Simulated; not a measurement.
# CaHBr (layers cut from the bulk crystal): band gap by G0W0 on PBEsol

How far does one-shot GW move the PBEsol gap of CaHBr (layers cut from the bulk crystal)?

Main program and level: unnamed code; PBEsol, then G0W0 on it, plane waves, PAW.

### Step 1. Set-up

The cell holds 6 atoms: 2 Br, 2 Ca and 2 H. Cell: a = 3.858 Å, b = 3.858 Å, c = 37.600 Å, α = 90.0°, β = 90.0°, γ = 90.0°. It derives from CaHBr. Vacuum lies along c.

The start is a generated structure, not a measured one. At the settings of the band run the largest force is still 0.06 eV/Å. The Coulomb interaction is cut off across the vacuum.

### Step 2. Relaxing the structure

Gaps follow bond lengths, so the structure is brought to rest first.

This step: DFT, PBEsol-D3(BJ), plane waves, PAW; PAW set soft_1.

File input.yaml:

```yaml
crystal:
  lattice:
    - [3.858, 0.0, 0.0]
    - [0.0, 3.858, 0.0]
    - [0.0, 0.0, 37.6]
  atoms:
    - { symbol: Br, position: [0.0, 0.5, 0.4305683489] }
    - { symbol: Ca, position: [0.5, 0.0, 0.4705441511] }
    - { symbol: H, position: [0.5, 0.5, 0.5] }
    - { symbol: H, position: [0.0, 0.0, 0.5] }
    - { symbol: Ca, position: [0.0, 0.5, 0.5294558489] }
    - { symbol: Br, position: [0.5, 0.0, 0.5694316511] }
  periodic: [true, true, false]
kpoints:
  mp_grid: { grid: [6, 6, 1] }
hamiltonian:
  xc: pbesol
  dispersion: d3bj
  pseudopotentials: { kind: paw, paw: { folder: soft_1 }, xc_functional: pbe }
scf:
  occupations: { method: fermi_dirac, width: 0.02 }
relax:
  f_tol: 0.01
  max_steps: 100
  cell: {}
output:
  write_density: true
  write_potential: true
  elf: true
  volumetric_format: npy
```

On the command line:

```bash
$ dft run input.yaml --threads 2 --pin off --max-ram 92160MiB --backend cuda --events-out ev --progress --plain --runs-dir out --devices 1 --max-vram 13GiB
```

Numbers of over 12 decimals in the logs are rounded to 6 here.

Output:

```text
GPUs: using 1 of 1 available (devices: 1).
Engine: dft, x86_64-unknown-linux-gnu
Pseudopotentials: kind: paw
Pseudopotential: Br, paw, valence charge 7, recommended cutoff 420 eV (normal), soft_1/Br.paw
Pseudopotential: Ca, paw, valence charge 10, recommended cutoff 420 eV (normal), soft_1/Ca.paw
Pseudopotential: H, paw, valence charge 1, recommended cutoff 420 eV (normal), soft_1/H.paw
Functional definition: PBEsol
  exchange = pbesol_x
  correlation = pbesol_c
device memory: the entry about to start is reckoned to put 2.2 GiB on a device that reports 49.9 GiB free (of which the cap on the GPU budget leaves the run 13.0 GiB)
GPU FFT provider: cuFFT
GPU libraries: cuBLAS 13.8.2, cuFFT 12.4.0, cuSOLVER 12.3.4
Crystal: 6 atoms, lattice volume = 559.645 Å³
Basis set: ecut = 420 eV, 11029 PW (Γ), exchange–correlation on 54×54×512 points (8 copies of the dense FFT grid, shifted against one another)
Bands: 24, of which v1, the nominal top of the filled ones, is band 18 counted from 1 (17 counted from 0)
Symmetry: 16 space group operations
Space group: P4/nmm (ITA 129), of the structure as read, at distance tolerance 8.2e-5 Å
k-points: 10 of 36
Non-local potential: Br, projectors of the file, l = 0: 2, l = 1: 2, l = 2: 2
Non-local potential: Ca, projectors of the file, l = 0: 3, l = 1: 2, l = 2: 2
Non-local potential: H, projectors of the file, l = 0: 2, l = 1: 1
PAW form: soft (Blöchl's): semilocal exchange-correlation on the pseudo side does not see the compensation charge
PAW frozen core: Br, regenerated for the run's functional, and the local potential with it (the file was generated under x = pbe(κ = 0.804, μ = 0.219515), c = pbe(β = 0.066725))
PAW frozen core: Ca, regenerated for the run's functional, and the local potential with it (the file was generated under x = pbe(κ = 0.804, μ = 0.219515), c = pbe(β = 0.066725))
PAW one-centre angular grid: Br, 110 points (default); XC on 64 Gauss nodes
PAW one-centre angular grid: Ca, 110 points (default); XC on 64 Gauss nodes
PAW one-centre angular grid: H, 110 points (default); XC on 64 Gauss nodes
Initial density: superposition of atomic densities (neutral atoms: chi_scale 0, normalization atom)
Initial wavefunctions: pseudopotential atomic-orbital guess
GPU buffer pool allocated for 186624 grid points (all kernels)
GPU transforms: local potential and band sums: pruned to the plane-wave sphere, on 25×25×250
Functional: x = pbesol(κ = 0.804, μ = 0.123457), c = pbesol(β = 0.046)
SCF iter   1: F=—  HF=-9101.759733 eV  |F-HF|=—  |Δ(HF+E_count)|=         —  Δρ=2.02e-2  dr2=3.95e0  ethr=3.10e-3  ⟨swp⟩=27.8  Hψ=3350  notcnv=0
preconditioner: auto → Resta (q_TF=auto, 1.727 Å⁻¹)  ε∞=1.6  [insulator: Δε(μ)=3.842 eV  Ē_g=8.889 eV  σ=0.020 eV  W_gap=1.00  n_scr=48 (ndim 8)  ℏωp=7.0 eV  f_vac=0.753  D(μ)=0.00/eV (n_scr^D=0)  ε∞_Penn≈1.6  vacuum switching on, ρ_ref=5.7e-3 e/Å³]
SCF iter   2: F=—  HF=-9100.671353 eV  |F-HF|=—  |Δ(HF+E_count)|=    1.09e0  Δρ=7.73e-3  dr2=4.97e-1  ethr=3.10e-3  ⟨swp⟩=3.9  Hψ=495  notcnv=0  defer=20
SCF iter   3: F=—  HF=-9100.567846 eV  |F-HF|=—  |Δ(HF+E_count)|=   1.04e-1  Δρ=2.59e-3  dr2=5.82e-2  ethr=1.38e-3  ⟨swp⟩=2.8  Hψ=470  notcnv=0  defer=20
SCF iter   4: F=—  HF=-9100.568339 eV  |F-HF|=—  |Δ(HF+E_count)|=   4.93e-4  Δρ=9.11e-4  dr2=3.03e-3  ethr=1.62e-4  ⟨swp⟩=3.7  Hψ=514  notcnv=0  defer=20
SCF iter   5: F=—  HF=-9100.571589 eV  |F-HF|=—  |Δ(HF+E_count)|=   3.25e-3  Δρ=1.69e-4  dr2=2.07e-4  ethr=8.41e-6  ⟨swp⟩=3.2  Hψ=579  notcnv=0  defer=20
SCF iter   6: F=—  HF=-9100.571644 eV  |F-HF|=—  |Δ(HF+E_count)|=   5.58e-5  Δρ=2.77e-5  dr2=5.13e-6  ethr=5.76e-7  ⟨swp⟩=2.6  Hψ=439  notcnv=0  defer=20
SCF iter   7: F=—  HF=-9100.571466 eV  |F-HF|=—  |Δ(HF+E_count)|=   1.79e-4  Δρ=9.12e-6  dr2=6.59e-7  ethr=1.43e-8  ⟨swp⟩=3.0  Hψ=469  notcnv=0  defer=20
SCF iter   8: F=-9100.571467 eV  HF=-9100.571467 eV  |F-HF|=1.75e-8  |Δ(HF+E_count)|=   8.08e-7  Δρ=1.87e-6  dr2=2.07e-8  ethr=2.78e-10  ⟨swp⟩=13.5  Hψ=2113  notcnv=0
SCF 1 converged in 8 iterations: F = -9100.571467 eV  dr2 = 2.07e-8
  greatest PAW one-centre occupation: 0.995 electrons in one spin orbital (limit 2), on the Ca atom at site 4 (counted from 0), in its partial waves of l = 0
relax step   1: F+E_penalty+E_count = -9100.57146676 eV  Δ(F+E_penalty+E_count) = +0.000e0 eV  max|allowed force component| = 1.044e0 eV/Å  Δτ_max = 0.0000 Å  P = -2.013 N/m  Ω = 559.645 Å³  fix = [c, alpha, beta]  reactions: c -0.000 N/m  (8 SCF iters, dr2 threshold 1.00e-7 eV, accepted)
[...]
relax step   2: F+E_penalty+E_count = -9100.73937816 eV  Δ(F+E_penalty+E_count) = -1.679e-1 eV  max|allowed force component| = 4.397e-1 eV/Å  Δτ_max = 0.1950 Å  P = -2.088 N/m  Ω = 555.445 Å³  energy of the carried Pulay correction = +1.480e-4 eV  fix = [c, alpha, beta]  reactions: c -0.000 N/m  (6 SCF iters, dr2 threshold 6.00e-7 eV, accepted)
[...]
relax step   3: F+E_penalty+E_count = -9100.80585309 eV  Δ(F+E_penalty+E_count) = -6.647e-2 eV  max|allowed force component| = 5.810e-2 eV/Å  Δτ_max = 0.0468 Å  P = -1.346 N/m  Ω = 542.204 Å³  energy of the carried Pulay correction = +6.221e-4 eV  fix = [c, alpha, beta]  reactions: c -0.000 N/m  (5 SCF iters, dr2 threshold 6.00e-7 eV, accepted)
[...]
relax step   4: F+E_penalty+E_count = -9100.82763950 eV  Δ(F+E_penalty+E_count) = -2.179e-2 eV  max|allowed force component| = 4.870e-2 eV/Å  Δτ_max = 0.0494 Å  P = -0.139 N/m  Ω = 524.378 Å³  energy of the carried Pulay correction = +1.279e-3 eV  fix = [c, alpha, beta]  reactions: c -0.000 N/m  (5 SCF iters, dr2 threshold 6.00e-7 eV, accepted)
[...]
relax step   5: F+E_penalty+E_count = -9100.82818750 eV  Δ(F+E_penalty+E_count) = -5.480e-4 eV  max|allowed force component| = 5.739e-3 eV/Å  Δτ_max = 0.0060 Å  P = -0.018 N/m  Ω = 523.048 Å³  energy of the carried Pulay correction = +1.329e-3 eV  fix = [c, alpha, beta]  reactions: c -0.000 N/m  (5 SCF iters, dr2 threshold 1.48e-7 eV, accepted)
[...]
relax step   6: F+E_penalty+E_count = -9100.82706393 eV  Δ(F+E_penalty+E_count) = +1.124e-3 eV  max|allowed force component| = 5.680e-3 eV/Å  Δτ_max = 0.0000 Å  P = -0.024 N/m  Ω = 523.048 Å³  fix = [c, alpha, beta]  reactions: c -0.000 N/m  stress off target by 2.43e-2 N/m on what of the cell is left free  SCF on the basis re-selected at this cell (its energy is not comparable with the rows above)  (5 SCF iters)
basis re-selected at this cell: Δ(F+E_penalty+E_count) = +1.124e-3 eV, ΔP = -0.007 N/m vs the last step (what re-selecting the basis moved, of the pressure what is left beyond the Pulay correction that the steps carried, after the strain that the cell walked since its last selection, with what the two solves' SCF thresholds leave and, on support functions, any second-order correction that the steps lacked; it is no measure of the basis error at this ecutwfc). The dense FFT grid was sized anew with the basis: this SCF ran on 25×25×256 points, the steps before it on 27×27×256, so part of this shift can come from that change (see relax.cell in the input reference). [rest of the remark cut]
SCF converged after 5 iterations
Free energy (F): -9100.827064 eV
Harris-Foulkes:  -9100.827064 eV  (|F-HF|=7.09e-11)
Internal energy: -9100.827064 eV  (E = F + TS)
E sigma→0 (E₀):  -9100.827064 eV
Fermi energy:    -4.727432 eV
--- Per-component energies (eV) ---
  E_band       = -708.364787
  E_kinetic    = 802.097625
  E_local      = -61999.326294  (includes V_loc(G=0)·N_el)
  E_nonlocal   = 286.895370
  E_hartree    = 30459.805657
  E_xc         = -663.480514
  E_vxc        = -560.766453  (∫ρ·V_xc dr)
  E_paw        = -6226.256356  (= ΣΔE_a)
  E_vpaw       = -156.874202  (= ΣTr[D̂ρ^β])
  E_aug_tail   = -0.001873  (compensation charges beyond the density's cutoff)
  E_ewald      = 28239.937180
  E_disp       = -0.919990  (pairwise vdW)
  E_core_change = 0.422131  (= ΣΔE_core)
  E_smearing   = -0.000000  (= −TS)
  E_closure    = 0.000000  (closes the sum)
  Σ components = -9100.827064   (vs F -9100.827064, Δ=0.00e0)
--- Forces (eV/Å), atoms counted from 1 ---
  atom   1  Br    -0.00000000     0.00000000     0.00568017
  atom   2  Ca    -0.00000000    -0.00000000    -0.00201772
  atom   3  H      0.00000000    -0.00000000    -0.00000000
  atom   4  H     -0.00000000     0.00000000     0.00000000
  atom   5  Ca     0.00000000     0.00000000     0.00201772
  atom   6  Br     0.00000000    -0.00000000    -0.00568017
  max |Σ_I F_I| component: 8.67e-19 eV/Å
--- 2D stress c σ (N/m, compression-positive) ---
       -0.024283      -0.000000       0.000000
       -0.000000      -0.024283       0.000000
        0.000000       0.000000      -0.000000
  P = ½ c Tr σ = -0.0243 N/m
--- Band table (eV; the first three rows and the last of 10) ---
  k-point 0: bands = [... 14 lower, -7.5238, -7.5238, -7.2862, -6.7739, -2.6971, -1.9634 (-1.9634°), -1.3211, -1.1284, ... 2 higher]
  k-point 1: bands = [... 14 lower, -7.5327, -7.5124, -7.1387, -6.7976, -2.2915, -1.9247, -1.5804 (-1.5804°), -1.3129 (-1.3129°), ... 2 higher]
  k-point 2: bands = [... 14 lower, -7.5193, -7.4994, -7.1388, -7.1348, -2.1465, -1.9412, -1.3954, -0.9661, ... 2 higher]
  k-point 9: bands = [... 14 lower, -8.1685, -8.1685, -7.6923, -7.6923, -2.1715, -2.1715, -0.4719, -0.4719, ... 2 higher]
  ° read free of the cell's end (the report's vacuum.weakly_bound_levels)
--- Relaxed structure (5 steps of the walk, 5 accepted, 1 SCFs on fresh bases) ---
  F+E_penalty+E_count = -9100.82706393 eV   max|allowed force component| = 5.680e-3 eV/Å   (the final SCF, on the basis selected at the relaxed cell)
  cell:  # Å, volume = 523.0478 Å³
    - [3.729724, 0, 0]
    - [0, 3.729724, 0]
    - [0, 0, 37.6]
  atoms:
    - { symbol: Br, position: [0, 0.500000, 0.430257] }
    - { symbol: Ca, position: [0.500000, 0, 0.466034] }
    - { symbol: H, position: [0.500000, 0.500000, 0.5] }
    - { symbol: H, position: [0, 0, 0.5] }
    - { symbol: Ca, position: [0, 0.500000, 0.533966] }
    - { symbol: Br, position: [0.500000, 0, 0.569743] }
```

Wall time 14 s (1 × NVIDIA H100 80GB HBM3 (shared by 6 runs) with 2 threads of AMD EPYC 7R13 (Zen 3), shared host); peak memory 1 GiB; 14 s of CPU time.

Relaxation path:

```tsv
step	energy less that of the first step (eV)	largest force component (eV/Å)	volume (Å³)
1	0.0000	1.0442	559.64
2	-0.1679	0.4397	555.45
3	-0.2344	0.0581	542.20
4	-0.2562	0.0487	524.38
5	-0.2567	0.0057	523.05
6*	-0.2556	0.0057	523.05
```

Relaxation steps marked * repeat the geometry before them on a plane-wave basis chosen anew for their cell, so energy and pressure can jump there.

Forces are held to the 16 operations that the run works with; a distortion that breaks them can't arise in this run.

```tsv
cell as run	before	after	change
a (Å)	3.858	3.730	-3.3 %
b (Å)	3.858	3.730	-3.3 %
```

The atoms that moved most (Å, along periodic axes as changes of fractional coordinates times the final cell, across vacuum about the mean position):

```tsv
atom	dx	dy	dz	length
Ca5	0.000	0.000	0.170	0.170
Ca2	0.000	0.000	-0.170	0.170
Br6	0.000	0.000	0.012	0.012
Br1	0.000	0.000	-0.012	0.012
```

Final coordinates:

```xyz
6
Lattice="3.7297 0.0000 0.0000 0.0000 3.7297 0.0000 0.0000 0.0000 37.6000" Properties=species:S:1:pos:R:3
Br    0.0000    1.8649   16.1777
Ca    1.8649    0.0000   17.5229
H     1.8649    1.8649   18.8000
H     0.0000    0.0000   18.8000
Ca    0.0000    1.8649   20.0771
Br    1.8649    0.0000   21.4223
```

### Step 3. Bands along the symmetry lines

The cheap functional maps the bands first; the places of the edges decide which points the dearer methods must see.

This step: DFT, PBEsol, plane waves, PAW; PAW set soft_1.

The cell differs from the one that the last finished run ended in (c 37.600 → 33.700 Å).

File input.yaml:

```yaml
crystal:
  lattice:
    - [3.7297244495, 0.0, 0.0]
    - [0.0, 3.7297244495, 0.0]
    - [0.0, 0.0, 33.7]
  atoms:
    - { symbol: Br, position: [0.0, 0.5, 0.4221860455] }
    - { symbol: Ca, position: [0.5, 0.0, 0.4621029006] }
    - { symbol: H, position: [0.5, 0.5, 0.5] }
    - { symbol: H, position: [0.0, 0.0, 0.5] }
    - { symbol: Ca, position: [0.0, 0.5, 0.5378970994] }
    - { symbol: Br, position: [0.5, 0.0, 0.5778139545] }
  periodic: [true, true, false]
kpoints:
  mp_grid: { grid: [6, 6, 1] }
  band_path:
    path: [[0, 0, 0], [0.5, 0, 0], [0.5, 0.5, 0], [0, 0.5, 0], [0, 0, 0]]
    npoints: 10
hamiltonian:
  xc: pbesol
  pseudopotentials: { kind: paw, paw: { folder: soft_1 }, xc_functional: pbe }
scf:
  occupations: { method: fermi_dirac, width: 0.02 }
  n_extra_bands: 6
output:
  eigenvalues: true
  forces: true
  stress: true
  write_density: true
  write_potential: true
  elf: true
  volumetric_format: npy
```

Output:

```text
[...]
GPUs: using 1 of 1 available (devices: 1).
[...]
GPU FFT provider: cuFFT
GPU libraries: cuBLAS 13.8.2, cuFFT 12.4.0, cuSOLVER 12.3.4
Crystal: 6 atoms, lattice volume = 468.795 Å³
Basis set: ecut = 420 eV, 9161 PW (Γ), exchange–correlation on 50×50×480 points (8 copies of the dense FFT grid, shifted against one another)
Bands: 24, of which v1, the nominal top of the filled ones, is band 18 counted from 1 (17 counted from 0)
Symmetry: 16 space group operations
[...]
k-points: 10 of 36
[...]
GPU buffer pool allocated for 150000 grid points (all kernels)
[...]
SCF iter   1: F=—  HF=-9101.199070 eV  |F-HF|=—  |Δ(HF+E_count)|=         —  Δρ=2.14e-2  dr2=4.48e0  ethr=3.10e-3  ⟨swp⟩=25.1  Hψ=3241  notcnv=0
[...]
SCF iter   8: F=-9099.907074 eV  HF=-9099.907074 eV  |F-HF|=8.87e-9  |Δ(HF+E_count)|=   7.73e-7  Δρ=1.79e-6  dr2=1.66e-8  ethr=2.78e-10  ⟨swp⟩=26.9  Hψ=2869  notcnv=0
SCF 1 converged in 8 iterations: F = -9099.907074 eV  dr2 = 1.66e-8
[...]
NSCF: frozen V_eff on 41 k-points
SCF converged after 8 iterations
Free energy (F): -9099.907074 eV
[...]
Internal energy: -9099.907074 eV  (E = F + TS)
E sigma→0 (E₀):  -9099.907074 eV
Fermi energy:    -4.727496 eV
[...]
--- Forces (eV/Å), atoms counted from 1 ---
  atom   1  Br    -0.00000000     0.00000000    -0.05743869
  atom   2  Ca    -0.00000000    -0.00000000    -0.04337727
  atom   3  H      0.00000000     0.00000000    -0.00000000
  atom   4  H      0.00000000     0.00000000     0.00000000
  atom   5  Ca    -0.00000000     0.00000000     0.04337727
  atom   6  Br    -0.00000000     0.00000000     0.05743869
  max |Σ_I F_I| component: 6.94e-18 eV/Å
--- 2D stress c σ (N/m, compression-positive) ---
        1.115630       0.000000       0.000000
        0.000000       1.115630       0.000000
        0.000000       0.000000       0.000000
  P = ½ c Tr σ = 1.1156 N/m
--- Band table (eV; the first three rows and the last of 10) ---
  k-point 0: bands = [... 14 lower, -7.5239, -7.5239, -7.2863, -6.7739, -2.6972, -1.9634 (-1.9634°), -1.3212, -1.1285, ... 2 higher]
  k-point 1: bands = [... 14 lower, -7.5328, -7.5125, -7.1388, -6.7977, -2.2916, -1.9247, -1.5805 (-1.5805°), -1.3129 (-1.3129°), ... 2 higher]
  k-point 2: bands = [... 14 lower, -7.5194, -7.4995, -7.1389, -7.1349, -2.1466, -1.9413, -1.3954, -0.9662, ... 2 higher]
  k-point 9: bands = [... 14 lower, -8.1686, -8.1686, -7.6924, -7.6924, -2.1716, -2.1716, -0.4720, -0.4720, ... 2 higher]
  ° read free of the cell's end (the report's vacuum.weakly_bound_levels)
```

It took 7.5 s on 1 × NVIDIA H100 80GB HBM3 (shared by 6 runs) with 2 threads; peak memory 1.1 GiB.

This step gave:

| Quantity | Value |
| --- | --- |
| filled bands | 18 |
| gap | 4.062 eV |
| valence top at | k = (0.100, 0.000, 0.000) |
| conduction bottom at | Γ |
| least direct gap | 4.077 eV |
| cell height | 33.7 Å |
| thickness between outer atoms | 5.245 Å |
| ionisation potential (top face) | 6.759 eV |
| electron affinity (top face) | 2.697 eV |

The gap is indirect, with the least direct gap 0.014 eV higher.

The electronic bands at the labelled points (eV, zero at the top of the highest nominally filled band):

```tsv
point	band 15	band 16	band 17	band 18	band 19	band 20	band 21	band 22
Γ	-0.76	-0.76	-0.53	-0.01	4.06	4.80	5.44	5.63
halfway	-0.77	-0.74	-0.36	-0.18	4.67	4.70	5.35	5.46
X	-0.75	-0.75	-0.51	-0.51	4.68	4.68	5.78	5.78
halfway	-1.65	-1.65	-0.66	-0.66	4.97	4.97	5.74	5.74
S	-1.41	-1.41	-0.93	-0.93	4.59	4.59	6.29	6.29
halfway	-1.65	-1.65	-0.66	-0.66	4.97	4.97	5.74	5.74
Y	-0.75	-0.75	-0.51	-0.51	4.68	4.68	5.78	5.78
halfway	-0.77	-0.74	-0.36	-0.18	4.67	4.70	5.35	5.46
Γ	-0.76	-0.76	-0.53	-0.01	4.06	4.80	5.44	5.63
```

Valence density in the ca plane at fractional y = 0.000, with atoms of Ca and H and Br within 0.2 Å of it. It is the smooth field of the valence electrons, not physical close to the nuclei.

Values in e/Å³, 6 rows by 16 columns, each cell a mean:
```
0.0 0.0 0.0 0.0 0.0 0.0 0.0 0.1 0.1 0.3 0.5 0.1 0.2 0.1 0.0 0.0
0.0 0.0 0.0 0.0 0.0 0.0 0.0 0.0 0.8 0.6 0.1 0.2 0.7 0.5 0.0 0.0
0.0 0.0 0.0 0.0 0.0 0.0 0.0 0.1 3.6 2.6 0.1 0.3 0.7 0.8 0.1 0.0
0.0 0.0 0.0 0.0 0.0 0.0 0.0 0.1 2.7 2.0 0.1 0.2 0.9 0.8 0.1 0.0
0.0 0.0 0.0 0.0 0.0 0.0 0.0 0.0 0.3 0.3 0.2 0.1 0.5 0.3 0.0 0.0
0.0 0.0 0.0 0.0 0.0 0.0 0.0 0.1 0.1 0.3 0.7 0.1 0.1 0.1 0.0 0.0
```
Columns run along c (16.0 Å, from fractional 0.20 to 0.68 of the cell), rows up along a (3.7 Å). Atoms in or near the plane, at fractional coordinates: Ca at (0.46, 0.50), H at (0.50, 0.00), Br at (0.58, 0.50).

ELF in the ca plane at fractional y = 0.000, with atoms of Ca and H and Br within 0.2 Å of it. It is the smooth field of the valence electrons, not physical close to the nuclei.

Ten even steps from '0' (0.00 × 1e-1) to '9' (9.99 × 1e-1), each cell a mean:
```
00000000000000499996101222100000000000000000
00000000000001148973136777642100000000000000
00000000000256522421268888875210000000000000
00000000001688861001478547886310000000000000
00000000002787872001587104886420000000000000
00000000002788871001588316886420000000000000
00000000000478741111378878875310000000000000
00000000000023225751157888753100000000000000
00000000000000279995114554321000000000000000
00000000000001699997100100000000000000000000
```
Columns run along c (16.0 Å, from fractional 0.32 to 0.80 of the cell), rows up along a (3.7 Å). Atoms in or near the plane, at fractional coordinates: Ca at (0.46, 0.50), H at (0.50, 0.00), Br at (0.58, 0.50).

(Part 1 of 2 ends here.)

[Paths, hosts, dates, memory and timing lines, banners, echoed tables and standing remarks are left out of the program output.]

[Logs are printed without paths, hosts, clocks, repeated set-up lines and the standing remarks that a program may print on its own settings, such as how far it seeks lower states.]

[Runs of the session that timed out or met a known fault of the program may be left out.]

[Cells called generated may have been cut or substituted from an entry of the Crystallography Open Database or the Materials Project.]

[Hosts, paths, dates, database ids (printed as entryN), source tags and the programs' standing remarks are cut or masked in the printed files.]
